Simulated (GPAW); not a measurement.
An input for GPAW 26.7.0 (CsGeBr3 (R3m)):

```python
import json
import numpy as np
from gpaw.mpi import world
from gpaw.response.g0w0 import G0W0

gw = G0W0('full.gpw',
    filename='gw',
    kpts=[0, 3],
    bands=(15, 19),
    ecut=65,
    nbands=216,
    integrate_gamma='WS',
    ppa=True)
gw.calculate()
res = {mode: {k: v for k, v in r.items() if k != 'sigma_eskwn'}
       for mode, r in gw.all_results.items()}

if world.rank == 0:
    with open('result.json', 'w') as f:
        json.dump(res, f, default=lambda x: x.tolist())
```

```sh
mpirun -n 4 gpaw python run.py
```

The stored states that it reads are on a 2×2×2 mesh. The structure is trigonal, space group R3m (No. 160). Conventional cell: a = 7.939 Å, b = 7.939 Å, c = 10.005 Å, α = 90.00°, β = 90.00°, γ = 120.00°. Cs has 12 Br at 3.97 to 4.09 Å nearest. Nearest to Ge lie 6 Br at 2.55 to 3.14 Å. Br has 2 Ge at 2.55 to 3.14 Å and 4 Cs at 3.97 to 4.09 Å nearest. Farther neighbours and most contacts between anions are not listed.

How long will it take on 4 MPI ranks of Arm Neoverse V2, shared host, and how much memory?

It took 17 s; on shared hardware allow 8.4 s to 33 s. Peak host memory was 1.5 GiB.

The screening grows as filled bands × empty bands × pairs of k points, times the square of the screening basis for the matrix.

[Paths, hosts, dates, memory and timing lines, banners, echoed tables and standing remarks are left out of the program output.]

[Logs are printed without paths, hosts, clocks, repeated set-up lines and the standing remarks that a program may print on its own settings, such as how far it seeks lower states.]

[Runs of the session that timed out or met a known fault of the program may be left out.]

[Hosts, paths, dates, database ids (printed as entryN), source tags and the programs' standing remarks are cut or masked in the printed files.]
